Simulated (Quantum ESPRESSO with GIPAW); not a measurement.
# Ca3Cd5F16: how Cd in place of Ca splits the 19F line

One ordered cell of 24 atoms, built on the structure of CaF2, with part of the sites taken by another element. Each F has 4 neighbours, n of them Cd and the rest Ca. The table gives each site's shielding less the mean over all F atoms of the cell; the macroscopic shape term cancels in that difference. The pure end compounds are not shown. GIPAW with PBEsol and plane-wave PAW files from pslibrary 1.0.0 recipes (Ca spn, F n, Cd n), cutoffs 55 and 638 Ry, a 2×2×2 mesh in every shielding run (Quantum ESPRESSO with GIPAW, a patched development version), without spin-orbit coupling. Atoms and cell are relaxed in pw.x beforehand, with a lower density cutoff. The cell was built from an entry of the Crystallography Open Database, taken as a prototype, and need not be a stable phase.

The cell as used in the shielding run:

```xyz
24
Lattice="0.0000 5.3934 5.3934 5.3934 0.0000 5.3934 5.3964 5.3964 -0.0030" Properties=species:S:1:pos:R:3 pbc="T T T"
Ca    2.6967    0.0000    2.6967
Ca    0.0000    2.6967    2.6967
Ca    2.6967    2.6967    5.3934
F     4.0461    4.0461    4.0431
F     6.7447    6.7447    4.0421
F     6.7437    4.0461    6.7407
F     9.4403    6.7441    6.7398
F     4.0461    6.7437    6.7407
F     6.7441    9.4403    6.7398
F     6.7431    6.7431    9.4370
F     9.4403    9.4403    9.4361
F     1.3494    1.3494    1.3477
F     4.0466    4.0466    1.3468
F     4.0457    1.3494    4.0440
F     6.7437    4.0461    4.0431
F     1.3494    4.0457    4.0440
F     4.0461    6.7437    4.0431
F     4.0451    4.0451    6.7417
F     6.7437    6.7437    6.7407
Cd    0.0000    0.0000    0.0000
Cd    2.6982    2.6982   -0.0015
Cd    5.3949    2.6982    2.6952
Cd    2.6982    5.3949    2.6952
Cd    5.3949    5.3949    5.3919
```

| atom | like atoms | mean bond (Å) | n | σ_iso − mean, F (ppm) |
| --- | --- | --- | --- | --- |
| 5 | 2 | 2.336 | 1 | -40.4 |
| 7 | 6 | 2.336 | 2 | -15.3 |
| 4 | 6 | 2.336 | 3 | ? |
| 10 | 2 | 2.336 | 4 | 45.0 |

**Task.** Fit σ_iso − mean, F against x, the number n of Cd neighbours; judge whether a straight line is enough, and predict the withheld row (x = 3).

1. The 3 known rows give Σx = 7, Σy = -10.7, Σx² = 21 and Σxy = 109.0.

2. Slope b = (nΣxy − ΣxΣy)/(nΣx² − (Σx)²) = 28.707 and intercept a = (Σy − bΣx)/n = -70.5500 ppm.

3. Residuals y − a − bx, in the order of the table: +1.4, -2.2, +0.7 ppm; r.m.s. 1.6 ppm, R² = 0.998. The line accounts for 100 % of the variance, with no residual over a tenth of the range, so it is enough for an estimate.

4. At x = 3, inside the fitted range, the line gives 15.6 ppm.

5. The run gives 13.8 ppm. The line misses by +1.8 ppm; that is within twice the r.m.s. of the fit.

On the line each Cd in place of Ca raises the shielding by 29 ppm within this cell. As a check without any fit, the differences weighted by the numbers of like atoms sum to zero, which fixes the withheld value up to rounding. Semilocal functionals tend to put the empty d states of Ca too low, which overstates the deshielding of F next to it.

Wall times in the study that this comes from, which may hold more runs than are used here (PBEsol, Ca3Cd5F16, 24 atoms, k-mesh 2×2×2, cutoff 55 Ry), all on 4 MPI ranks of Arm Neoverse V2, shared host:

| program | run | wall time |
| --- | --- | --- |
| Quantum ESPRESSO's pw.x | cell relaxation | 9.4 min |
| Quantum ESPRESSO's pw.x | SCF | 2.9 min |
| Quantum ESPRESSO's gipaw.x | NMR shieldings | 36 min |

Each time is that of one step. Some steps read the files of earlier runs, which need not all be listed here.

[Logs are printed without paths, hosts, clocks, repeated set-up lines and the standing remarks that a program may print on its own settings, such as how far it seeks lower states.]

[Hosts, paths, dates, database ids (printed as entryN), source tags and the programs' standing remarks are cut or masked in the printed files.]

[This study's Quantum ESPRESSO runs used a patched development version (8.0dev).]
